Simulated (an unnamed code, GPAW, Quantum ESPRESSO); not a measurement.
**Bilayer H-TaS2: surface electronic structure**

Aim: the bands that angle-resolved photoemission would see on bilayer H-TaS2, and the vacuum level. The plain 1×1 cell leaves out the charge-density wave that the real sheet forms.

Calculated with the unnamed code, Quantum ESPRESSO 7.5 and GPAW 26.7.0; DFT, PBEsol, plane-wave PAW, default files, scalar-relativistic, in the first sound run; inputs show where later runs differ.

## (1) Set-up

The cell holds 6 atoms: 4 S and 2 Ta. Its edges and angles: a = 3.338 Å, b = 3.338 Å, c = 24.430 Å, α = 90.0°, β = 90.0°, γ = 120.0°. It derives from TaS2. How the cell was made: sheets cut from a layered crystal; 2 sheets. Regions: L1, 1 atom (1 S); L2, 1 atom (1 Ta); L3, 1 atom (1 S); rest, 3 atoms (2 S and 1 Ta). Vacuum lies along c.

## (2) Relaxing the atoms

Levels and vacuum steps follow bond lengths, so the atoms are relaxed first. A dispersion term is on, which sets the spacing of the sheets.

input.yaml reads:

```yaml
crystal:
  lattice:
    - [3.337626032, 0.0, 0.0]
    - [-1.668813016, 2.890468932, 0.0]
    - [0.0, 0.0, 24.4298263743]
  atoms:
    - { symbol: S, position: [0.666666667, 0.333333333, 0.692998227] }
    - { symbol: Ta, position: [0.0, 0.0, 0.629555837] }
    - { symbol: S, position: [0.666666667, 0.333333333, 0.566046331] }
    - { symbol: S, position: [0.0, 0.0, 0.433953669] }
    - { symbol: Ta, position: [0.333333333, 0.666666667, 0.370511279] }
    - { symbol: S, position: [0.0, 0.0, 0.307001773] }
kpoints:
  mp_grid: { grid: [12, 12, 1] }
scf:
  occupations: { method: fermi_dirac, width: 0.05 }
  n_extra_bands: 8
hamiltonian:
  xc: pbesol
  pseudopotentials: { kind: paw }
  dispersion: d3bj
output:
  forces: true
  write_potential: true
  volumetric_format: []
relax:
  f_tol: 0.03
  max_steps: 45
```

Command:

```console
$ dft run input.yaml --threads 8 --pin off --max-ram 14336MiB --backend cpu --events-out ev --progress --plain --runs-dir out
```

Numbers of over 12 decimals in the logs are rounded to 6 here.

The log of the run:

```text
scf.n_extra_bands = 8 over 25 filled bands (N_el = 50.0): the run solves 33 bands
Engine: dft, aarch64-unknown-linux-gnu
Pseudopotentials: kind: paw
Pseudopotential: S, paw, valence charge 6, recommended cutoff 420 eV (normal), S.paw
Pseudopotential: Ta, paw, valence charge 13, recommended cutoff 420 eV (normal), Ta.paw
Functional definition: PBEsol
  exchange = pbesol_x
  correlation = pbesol_c
Crystal: 6 atoms, lattice volume = 235.682 Å³
Basis set: ecut = 420 eV, 4665 PW (Γ), exchange–correlation on 48×48×360 points (8 copies of the dense FFT grid, shifted against one another)
Bands: 33, of which v1, the nominal top of the filled ones, is band 25 counted from 1 (24 counted from 0)
Symmetry: 6 space group operations
Space group: P3m1 (ITA 156), of the structure as read, at distance tolerance 6.2e-5 Å
k-points: 19 of 144 (time reversal used)
Non-local potential: S, projectors of the file, l = 0: 2, l = 1: 2, l = 2: 2
Non-local potential: Ta, projectors of the file, l = 0: 3, l = 1: 2, l = 2: 2, l = 3: 1
PAW form: soft (Blöchl's): semilocal exchange-correlation on the pseudo side does not see the compensation charge
PAW frozen core: S, regenerated for the run's functional, and the local potential with it (the file was generated under x = pbe(κ = 0.804, μ = 0.219515), c = pbe(β = 0.066725))
PAW frozen core: Ta, regenerated for the run's functional, and the local potential with it (the file was generated under x = pbe(κ = 0.804, μ = 0.219515), c = pbe(β = 0.066725))
PAW one-centre angular grid: S, 110 points (default); XC on 64 Gauss nodes
PAW one-centre angular grid: Ta, 590 points (default); XC on 64 Gauss nodes
Initial density: superposition of atomic densities (neutral atoms: chi_scale 0, normalization atom), corrected by the library's trained network
Initial wavefunctions: pseudopotential atomic-orbital guess
Functional: x = pbesol(κ = 0.804, μ = 0.123457), c = pbesol(β = 0.046)
SCF iter   1: F=—  HF=-23160.955952 eV  |F-HF|=—  |Δ(HF+E_count)|=         —  Δρ=4.43e-3  dr2=1.20e-1  ethr=1.77e-3  ⟨swp⟩=7.6  Hψ=3230  notcnv=0  defer=6
preconditioner: auto → LDOS  [metal: Δε(μ)=0.049 eV  Ē_g=8.447 eV  σ=0.050 eV  W_gap=0.24  n_scr=16 (ndim 8)  ℏωp=14.1 eV  f_vac=0.480  D(μ)=4.73/eV (n_scr^D=14)  β→1.0]
SCF iter   2: F=—  HF=-23160.948816 eV  |F-HF|=—  |Δ(HF+E_count)|=   7.14e-3  Δρ=1.52e-3  dr2=3.98e-3  ethr=2.41e-4  ⟨swp⟩=2.5  Hψ=1159  notcnv=0  defer=22
SCF iter   3: F=—  HF=-23160.948801 eV  |F-HF|=—  |Δ(HF+E_count)|=   1.48e-5  Δρ=5.69e-4  dr2=1.97e-3  ethr=7.95e-6  ⟨swp⟩=2.1  Hψ=953  notcnv=0  defer=22
SCF iter   4: F=—  HF=-23160.948530 eV  |F-HF|=—  |Δ(HF+E_count)|=   2.71e-4  Δρ=2.16e-4  dr2=2.71e-4  ethr=3.94e-6  ⟨swp⟩=2.0  Hψ=827  notcnv=0  defer=22
iter 5 did not close the SCF: its close was put off for the readings that it lacked (scf_convergence_deferred on its scf_iter line)
SCF iter   5: F=-23160.948484 eV  HF=-23160.948492 eV  |F-HF|=8.00e-6  |Δ(HF+E_count)|=   3.80e-5  Δρ=5.71e-5  dr2=1.60e-5  ethr=5.41e-7  ⟨swp⟩=2.2  Hψ=899  notcnv=0  defer=22
SCF iter   6: F=-23160.948493 eV  HF=-23160.948493 eV  |F-HF|=1.94e-7  |Δ(HF+E_count)|=   9.05e-7  Δρ=1.94e-5  dr2=1.27e-6  ethr=3.20e-8  ⟨swp⟩=10.7  Hψ=5633  notcnv=0
SCF 1 converged in 6 iterations: F = -23160.948493 eV  dr2 = 1.27e-6
  greatest PAW one-centre occupation: 1.000 electrons in one spin orbital (limit 2), on the Ta atom at site 1 (counted from 0), in its partial waves of l = 0
relax step   1: F+E_penalty+E_count = -23160.94849288 eV  Δ(F+E_penalty+E_count) = +0.000e0 eV  max|allowed force component| = 1.577e-1 eV/Å  Δτ_max = 0.0000 Å  (6 SCF iters, dr2 threshold 2.25e-5 eV, accepted)
Initial density: handed on by an earlier stage of this run
Initial wavefunctions: those handed on with the density
iter 1 solved again at ethr=6.72e-4 eV; its pass at ethr=3.10e-3 eV (dr2=3.36e-1 eV) is discarded
SCF iter   1: F=—  HF=-23161.069544 eV  |F-HF|=—  |Δ(HF+E_count)|=         —  Δρ=1.28e-2  dr2=3.43e-1  ethr=6.72e-4  ⟨swp⟩=1.0  Hψ=3149  notcnv=0  defer=15
preconditioner: auto → LDOS  [metal: Δε(μ)=0.024 eV  Ē_g=8.549 eV  σ=0.050 eV  W_gap=0.12  n_scr=16 (ndim 8)  ℏωp=14.1 eV  f_vac=0.499  D(μ)=4.67/eV (n_scr^D=14)  β→1.0]
SCF iter   2: F=—  HF=-23161.020401 eV  |F-HF|=—  |Δ(HF+E_count)|=   4.91e-2  Δρ=2.76e-3  dr2=2.24e-2  ethr=6.72e-4  ⟨swp⟩=2.6  Hψ=1143  notcnv=0  defer=16
SCF iter   3: F=—  HF=-23161.016469 eV  |F-HF|=—  |Δ(HF+E_count)|=   3.93e-3  Δρ=9.13e-4  dr2=4.37e-3  ethr=4.48e-5  ⟨swp⟩=2.2  Hψ=1177  notcnv=0  defer=19
SCF iter   4: F=—  HF=-23161.015465 eV  |F-HF|=—  |Δ(HF+E_count)|=   1.00e-3  Δρ=1.84e-4  dr2=1.52e-4  ethr=8.74e-6  ⟨swp⟩=2.8  Hψ=1178  notcnv=0  defer=19
SCF iter   5: F=—  HF=-23161.015551 eV  |F-HF|=—  |Δ(HF+E_count)|=   8.59e-5  Δρ=5.47e-5  dr2=2.49e-5  ethr=3.05e-7  ⟨swp⟩=2.2  Hψ=971  notcnv=0  defer=20
SCF iter   6: F=-23161.015550 eV  HF=-23161.015550 eV  |F-HF|=2.20e-9  |Δ(HF+E_count)|=   4.85e-7  Δρ=1.61e-5  dr2=9.16e-7  ethr=3.11e-9  ⟨swp⟩=11.1  Hψ=5601  notcnv=0
SCF 2 converged in 6 iterations: F = -23161.015550 eV  dr2 = 9.16e-7
relax step   2: F+E_penalty+E_count = -23161.01555014 eV  Δ(F+E_penalty+E_count) = -6.706e-2 eV  max|allowed force component| = 1.050e-1 eV/Å  Δτ_max = 0.1909 Å  (6 SCF iters, dr2 threshold 1.55e-6 eV, accepted)
iter 1 solved again at ethr=6.59e-4 eV; its pass at ethr=3.10e-3 eV (dr2=3.30e-1 eV) is discarded
SCF iter   1: F=—  HF=-23161.072118 eV  |F-HF|=—  |Δ(HF+E_count)|=         —  Δρ=1.31e-2  dr2=3.36e-1  ethr=6.59e-4  ⟨swp⟩=1.0  Hψ=3144  notcnv=0  defer=22
preconditioner: auto → LDOS  [metal: Δε(μ)=0.057 eV  Ē_g=8.567 eV  σ=0.050 eV  W_gap=0.27  n_scr=16 (ndim 8)  ℏωp=14.1 eV  f_vac=0.513  D(μ)=4.45/eV (n_scr^D=14)  β→1.0]
SCF iter   2: F=—  HF=-23161.022808 eV  |F-HF|=—  |Δ(HF+E_count)|=   4.93e-2  Δρ=2.84e-3  dr2=2.35e-2  ethr=6.59e-4  ⟨swp⟩=2.6  Hψ=1125  notcnv=0  defer=24
SCF iter   3: F=—  HF=-23161.018363 eV  |F-HF|=—  |Δ(HF+E_count)|=   4.45e-3  Δρ=9.68e-4  dr2=5.24e-3  ethr=4.71e-5  ⟨swp⟩=2.1  Hψ=1157  notcnv=0  defer=29
SCF iter   4: F=—  HF=-23161.017263 eV  |F-HF|=—  |Δ(HF+E_count)|=   1.10e-3  Δρ=2.18e-4  dr2=1.96e-4  ethr=1.05e-5  ⟨swp⟩=2.5  Hψ=1032  notcnv=0  defer=29
SCF iter   5: F=—  HF=-23161.017239 eV  |F-HF|=—  |Δ(HF+E_count)|=   2.44e-5  Δρ=6.92e-5  dr2=4.13e-5  ethr=3.91e-7  ⟨swp⟩=2.3  Hψ=1041  notcnv=0  defer=29
SCF iter   6: F=—  HF=-23161.017380 eV  |F-HF|=—  |Δ(HF+E_count)|=   1.41e-4  Δρ=2.07e-5  dr2=1.89e-6  ethr=8.26e-8  ⟨swp⟩=2.2  Hψ=772  notcnv=0  defer=30
SCF iter   7: F=—  HF=-23161.017381 eV  |F-HF|=—  |Δ(HF+E_count)|=   8.93e-7  Δρ=5.06e-6  dr2=1.14e-7  ethr=3.79e-9  ⟨swp⟩=2.1  Hψ=910  notcnv=0  defer=30
SCF iter   8: F=-23161.017381 eV  HF=-23161.017381 eV  |F-HF|=1.46e-9  |Δ(HF+E_count)|=   1.16e-7  Δρ=2.02e-6  dr2=2.20e-8  ethr=2.00e-10  ⟨swp⟩=10.9  Hψ=4671  notcnv=0
SCF 3 converged in 8 iterations: F = -23161.017381 eV  dr2 = 2.20e-8
relax step   3: F+E_penalty+E_count = -23161.01738081 eV  Δ(F+E_penalty+E_count) = -1.831e-3 eV  max|allowed force component| = 2.557e-1 eV/Å  Δτ_max = 0.1915 Å  (8 SCF iters, accepted)
[...]
relax step   4: F+E_penalty+E_count = -23161.03225085 eV  Δ(F+E_penalty+E_count) = -1.487e-2 eV  max|allowed force component| = 4.898e-2 eV/Å  Δτ_max = 0.0725 Å  (5 SCF iters, dr2 threshold 2.90e-5 eV, accepted)
SCF iter   1: F=—  HF=-23161.032740 eV  |F-HF|=—  |Δ(HF+E_count)|=         —  Δρ=8.06e-4  dr2=1.46e-3  ethr=2.31e-5  ⟨swp⟩=3.4  Hψ=1595  notcnv=0  defer=23
preconditioner: auto → LDOS  [metal: Δε(μ)=0.015 eV  Ē_g=8.567 eV  σ=0.050 eV  W_gap=0.07  n_scr=16 (ndim 8)  ℏωp=14.1 eV  f_vac=0.504  D(μ)=4.58/eV (n_scr^D=14)  β→1.0]
SCF iter   2: F=—  HF=-23161.032517 eV  |F-HF|=—  |Δ(HF+E_count)|=   2.24e-4  Δρ=1.85e-4  dr2=1.03e-4  ethr=2.91e-6  ⟨swp⟩=2.3  Hψ=1115  notcnv=0  defer=23
SCF iter   3: F=—  HF=-23161.032510 eV  |F-HF|=—  |Δ(HF+E_count)|=   6.43e-6  Δρ=7.11e-5  dr2=3.11e-5  ethr=2.05e-7  ⟨swp⟩=2.0  Hψ=1041  notcnv=0  defer=23
SCF iter   4: F=—  HF=-23161.032617 eV  |F-HF|=—  |Δ(HF+E_count)|=   1.07e-4  Δρ=1.90e-5  dr2=2.30e-6  ethr=6.23e-8  ⟨swp⟩=2.2  Hψ=906  notcnv=0  defer=23
SCF iter   5: F=—  HF=-23161.032617 eV  |F-HF|=—  |Δ(HF+E_count)|=   2.21e-7  Δρ=5.88e-6  dr2=3.68e-7  ethr=4.61e-9  ⟨swp⟩=2.2  Hψ=991  notcnv=0  defer=23
SCF iter   6: F=-23161.032617 eV  HF=-23161.032617 eV  |F-HF|=1.74e-8  |Δ(HF+E_count)|=   5.27e-8  Δρ=1.64e-6  dr2=1.57e-8  ethr=2.00e-10  ⟨swp⟩=10.8  Hψ=4669  notcnv=0
SCF 5 converged in 6 iterations: F = -23161.032617 eV  dr2 = 1.57e-8
relax step   5: F+E_penalty+E_count = -23161.03261723 eV  Δ(F+E_penalty+E_count) = -3.664e-4 eV  max|allowed force component| = 1.182e-2 eV/Å  Δτ_max = 0.0139 Å  (6 SCF iters, accepted)
NSCF: frozen V_eff on 19 k-points
the band table was solved once a step of the walk had ended and its energy, with any forces and stress, was formed, with the checks that follow a solve (3715 applications of the Hamiltonian). They found nothing against the state; the energy, forces and stress were not computed again (output.eigenvalues in the input reference)
WARN: The input density's exchange-correlation potential varies sharply where the density is thin. Do not read a vacuum level from v_tot or v_xc, or from such a field of the output density. On a cell that repeats whose density bears no net charge and no dipole along the vacuum's axis use v_es (v_loc + v_h of the components); under efield.dipole_correction with no amplitude use v_es + v_field, which holds any external [...]
SCF converged after 6 iterations
Free energy (F): -23161.032617 eV
Harris-Foulkes:  -23161.032617 eV  (|F-HF|=1.74e-8)
Internal energy: -23160.994828 eV  (E = F + TS)
E sigma→0 (E₀):  -23161.013722 eV
Entropy (-TS):   -0.037790 eV (-6.298 meV/atom)
Fermi energy:    1.617232 eV
--- Per-component energies (eV) ---
  E_band       = -779.657778
  E_kinetic    = 1160.146714
  E_local      = -32392.255690  (includes V_loc(G=0)·N_el)
  E_nonlocal   = 148.352940
  E_hartree    = 15656.433586
  E_xc         = -819.279655
  E_vxc        = -758.110314  (∫ρ·V_xc dr)
  E_paw        = -18881.821538  (= ΣΔE_a)
  E_vpaw       = -250.670088  (= ΣTr[D̂ρ^β])
  E_aug_tail   = 0.000298  (compensation charges beyond the density's cutoff)
  E_ewald      = 11968.595050
  E_disp       = -1.841623  (pairwise vdW)
  E_core_change = 0.675090  (= ΣΔE_core)
  E_smearing   = -0.037790  (= −TS)
  E_closure    = 0.000000  (closes the sum)
  Σ components = -23161.032617   (vs F -23161.032617, Δ=0.00e0)
--- Forces (eV/Å), atoms counted from 1 ---
  atom   1  S      0.00000000    -0.00000000    -0.01114637
  atom   2  Ta     0.00000000     0.00000000     0.00930037
  atom   3  S      0.00000000    -0.00000000     0.00506581
  atom   4  S      0.00000000    -0.00000000    -0.01181890
  atom   5  Ta     0.00000000     0.00000000     0.00654876
  atom   6  S      0.00000000    -0.00000000     0.00205810
  max |Σ_I F_I| component: 7.77e-6 eV/Å
--- Band table (eV; the first three rows and the last of 19) ---
  k-point 0: bands = [... 21 lower, 0.2756, 0.2756, 0.9551, 2.6013, 3.2313, 4.7654, 4.7654, 4.8915, ... 4 higher]
  k-point 1: bands = [... 21 lower, 0.1246, 0.3826, 1.0491, 2.5218, 2.9305, 4.7791, 4.8197, 4.8311, ... 4 higher]
  k-point 2: bands = [... 21 lower, -0.2374, 0.3918, 1.0088, 2.1951, 2.2905, 4.6320, 4.6916, 4.7991, ... 4 higher]
  k-point 18: bands = [... 21 lower, -1.0889, -0.0949, 0.0463, 2.2897, 2.3076, 3.8786, 3.8909, 5.8305, ... 4 higher]
--- Relaxed structure (5 steps of the walk, 5 accepted, 0 SCFs on fresh bases) ---
  F+E_penalty+E_count = -23161.03261723 eV   max|allowed force component| = 1.182e-2 eV/Å
  atoms:
    - { symbol: S, position: [0.666667, 0.333333, 0.680709] }
    - { symbol: Ta, position: [-9.251858555775904e-18, 6.1679056995423665e-18, 0.617562] }
    - { symbol: S, position: [0.666667, 0.333333, 0.554688] }
    - { symbol: S, position: [-9.251858555775898e-18, 6.16790569954237e-18, 0.445359] }
    - { symbol: Ta, position: [0.333333, 0.666667, 0.382564] }
    - { symbol: S, position: [-9.2518585557759e-18, 6.1679056995423696e-18, 0.319185] }
```

It took 14 s on 8 threads of Arm Neoverse N1, shared host; peak memory 0.78 GiB.

Step by step:

| step | energy less that of the first step (eV) | largest force component (eV/Å) |
| --- | --- | --- |
| 1 | 0.0000 | 0.1577 |
| 2 | -0.0671 | 0.1050 |
| 3 | -0.0689 | 0.2557 |
| 4 | -0.0838 | 0.0490 |
| 5 | -0.0841 | 0.0118 |

Forces are held to the 6 operations that the run works with; a distortion that breaks them can't arise in this run.

The atoms that moved most (Å):

| atom | dx | dy | dz | length |
| --- | --- | --- | --- | --- |
| S1 | 0.000 | 0.000 | -0.300 | 0.300 |
| S6 | 0.000 | 0.000 | 0.298 | 0.298 |
| Ta5 | 0.000 | 0.000 | 0.294 | 0.294 |
| Ta2 | 0.000 | 0.000 | -0.293 | 0.293 |
| S4 | 0.000 | 0.000 | 0.279 | 0.279 |
| S3 | 0.000 | 0.000 | -0.277 | 0.277 |

The relaxed structure:

```xyz
6
Lattice="3.3376 0.0000 0.0000 -1.6688 2.8905 0.0000 0.0000 0.0000 24.4298" Properties=species:S:1:pos:R:3
S     1.6688    0.9635   16.6296
Ta    0.0000    0.0000   15.0869
S     1.6688    0.9635   13.5509
S     0.0000    0.0000   10.8800
Ta    0.0000    1.9270    9.3460
S     0.0000    0.0000    7.7976
```

This step gave:

```yaml
free_energy: -23161.0326 eV
energy_at_zero_smearing: -23161.0137 eV
smearing_term_ts: 0.03779 eV
fermi_energy: 1.617 eV
symmetry_operations: 6
work_function_upper_face: 6.046 eV
work_function_lower_face: 6.046 eV
```

The relaxation ends 14 meV an atom lower, with a largest force component of 0.012 eV/Å.

## (3) Bands by layer

This is the main run. States are solved along the surface zone's path and weighed by where they lie along the normal, since photoemission sees the top layers.

input.yaml reads:

```yaml
crystal:
  lattice:
    - [3.337626032, 0.0, 0.0]
    - [-1.668813016, 2.890468932, 0.0]
    - [0.0, 0.0, 24.4298263743]
  atoms:
    - { symbol: S, position: [0.6666666667, 0.3333333333, 0.6807094115] }
    - { symbol: Ta, position: [0.0, 0.0, 0.6175622926] }
    - { symbol: S, position: [0.6666666667, 0.3333333333, 0.5546880377] }
    - { symbol: S, position: [0.0, 0.0, 0.4453586877] }
    - { symbol: Ta, position: [0.3333333333, 0.6666666667, 0.3825636718] }
    - { symbol: S, position: [0.0, 0.0, 0.3191850146] }
kpoints:
  mp_grid: { grid: [12, 12, 1] }
scf:
  occupations: { method: fermi_dirac, width: 0.05 }
  n_extra_bands: 8
hamiltonian:
  xc: pbesol
  pseudopotentials: { kind: paw }
output:
  forces: true
  write_potential: true
  volumetric_format: []
  efg: { contact_densities: true }
  dos:
    projected: true
    de: 0.05
    e_range: [-30, 12]
    method: { smearing: { sigma: 0.15, scheme: gaussian } }
  eigenstates:
    kpoints:
      - [0.33333333, 0.33333333, 0.0]
      - [0.31666667, 0.31666667, 0.0]
      - [0.3, 0.3, 0.0]
      - [0.28333333, 0.28333333, 0.0]
      - [0.26666667, 0.26666667, 0.0]
      - [0.25, 0.25, 0.0]
      # [... 40 more points ...]
      - [0.36666667, 0.26666667, 0.0]
      - [0.35, 0.3, 0.0]
    e_range: [-8.0, 4.0]
    unfold:
      supercell_matrix: [[1, 0, 0], [0, 1, 0], [0, 0, 1]]
      layers:
        axis: 3
        edges: [0.15545, 0.413928, 0.414028, 0.586025, 0.586125, 0.844444]
```

The log of the run:

```text
[...]
Ta: output.efg is read without spin–orbit coupling, which moves field gradients at and beside such atoms by some per cent and up to a factor of two; PAW files take it under magnetization.noncollinear and magnetization.spin_orbit
[...]
Crystal: 6 atoms, lattice volume = 235.682 Å³
Basis set: ecut = 420 eV, 4665 PW (Γ), exchange–correlation on 48×48×360 points (8 copies of the dense FFT grid, shifted against one another)
Bands: 33, of which v1, the nominal top of the filled ones, is band 25 counted from 1 (24 counted from 0)
Symmetry: 6 space group operations
[...]
k-points: 19 of 144 (time reversal used)
[...]
SCF iter   1: F=—  HF=-23159.199370 eV  |F-HF|=—  |Δ(HF+E_count)|=         —  Δρ=4.51e-3  dr2=1.31e-1  ethr=1.77e-3  ⟨swp⟩=7.8  Hψ=3292  notcnv=0  defer=11
[...]
SCF iter   7: F=-23159.190995 eV  HF=-23159.190994 eV  |F-HF|=2.54e-7  |Δ(HF+E_count)|=   1.05e-6  Δρ=5.10e-6  dr2=4.41e-8  ethr=2.00e-10  ⟨swp⟩=17.3  Hψ=6068  notcnv=0
SCF 1 converged in 7 iterations: F = -23159.190995 eV  dr2 = 4.41e-8
[...]
NSCF: frozen V_eff on 48 k-points
[...]
SCF converged after 7 iterations
Free energy (F): -23159.190995 eV
[...]
Internal energy: -23159.153205 eV  (E = F + TS)
E sigma→0 (E₀):  -23159.172100 eV
Entropy (-TS):   -0.037790 eV (-6.298 meV/atom)
Fermi energy:    1.617255 eV
[...]
--- Forces (eV/Å), atoms counted from 1 ---
  atom   1  S      0.00000000    -0.00000000     0.05918409
  atom   2  Ta     0.00000000     0.00000000     0.10740632
  atom   3  S      0.00000000    -0.00000000     0.03643707
  atom   4  S      0.00000000    -0.00000000    -0.04433380
  atom   5  Ta     0.00000000     0.00000000    -0.09033106
  atom   6  S      0.00000000    -0.00000000    -0.06837623
  max |Σ_I F_I| component: 1.36e-5 eV/Å
--- PAW observables at the nuclei: V_zz in 10²¹ V/m², potentials from the cell's mean, atoms counted from 1 ---
  atom   1  S  V_zz =    -4.793324   η = 0.0000   by run symmetry: allowed
            electrostatic potential = -1628.172095 V   contact ρ = 19702.171016 e/Å³
  atom   2  Ta V_zz =   -16.772344   η = 0.0000   by run symmetry: allowed
            electrostatic potential = -14478.882973 V   contact ρ = 8144148.284059 e/Å³
  atom   3  S  V_zz =    -3.557067   η = 0.0000   by run symmetry: allowed
            electrostatic potential = -1628.077007 V   contact ρ = 19702.433562 e/Å³
  atom   4  S  V_zz =    -3.998578   η = 0.0000   by run symmetry: allowed
            electrostatic potential = -1628.057912 V   contact ρ = 19702.488910 e/Å³
  atom   5  Ta V_zz =   -17.061020   η = 0.0000   by run symmetry: allowed
            electrostatic potential = -14478.862095 V   contact ρ = 8144148.148194 e/Å³
  atom   6  S  V_zz =    -5.114949   η = 0.0000   by run symmetry: allowed
            electrostatic potential = -1628.184237 V   contact ρ = 19702.225225 e/Å³
--- Band table (eV; the first three rows and the last of 19) ---
  k-point 0: bands = [... 21 lower, 0.2757, 0.2757, 0.9552, 2.6013, 3.2313, 4.7654, 4.7654, 4.8916, ... 4 higher]
  k-point 1: bands = [... 21 lower, 0.1247, 0.3827, 1.0491, 2.5218, 2.9306, 4.7792, 4.8197, 4.8311, ... 4 higher]
  k-point 2: bands = [... 21 lower, -0.2374, 0.3919, 1.0089, 2.1951, 2.2905, 4.6320, 4.6916, 4.7992, ... 4 higher]
  k-point 18: bands = [... 21 lower, -1.0888, -0.0949, 0.0463, 2.2897, 2.3077, 3.8787, 3.8909, 5.8306, ... 4 higher]
```

Run time: 13 s. Hardware: 8 threads; peak memory 0.93 GiB.

In the SCF lines HF is the Harris–Foulkes energy and dr2 the Hartree energy of the density residual, in eV; the loop may stop once dr2 is under the threshold and the program's other checks hold. Hψ counts applications of the Hamiltonian.

This step gave:

```yaml
free_energy: -23159.1910 eV
energy_at_zero_smearing: -23159.1721 eV
zero_of_energy: Fermi level
share_of_occupied_states_in_no_projected_shell: 0.0122 of the occupied states in the window
dos_at_the_fermi_level: 4.638 states/eV/cell
```

(Part 1 of 8 ends here.)

[Logs are printed without paths, hosts, clocks, repeated set-up lines and the standing remarks that a program may print on its own settings, such as how far it seeks lower states.]

[Hosts, paths, dates, database ids (printed as entryN), source tags and the programs' standing remarks are cut or masked in the printed files.]

[Maps of the electrostatic potential energy from the unnamed code leave out the sawtooth potential of an applied field or a dipole correction, so their vacuum need not be flat; work functions include it.]
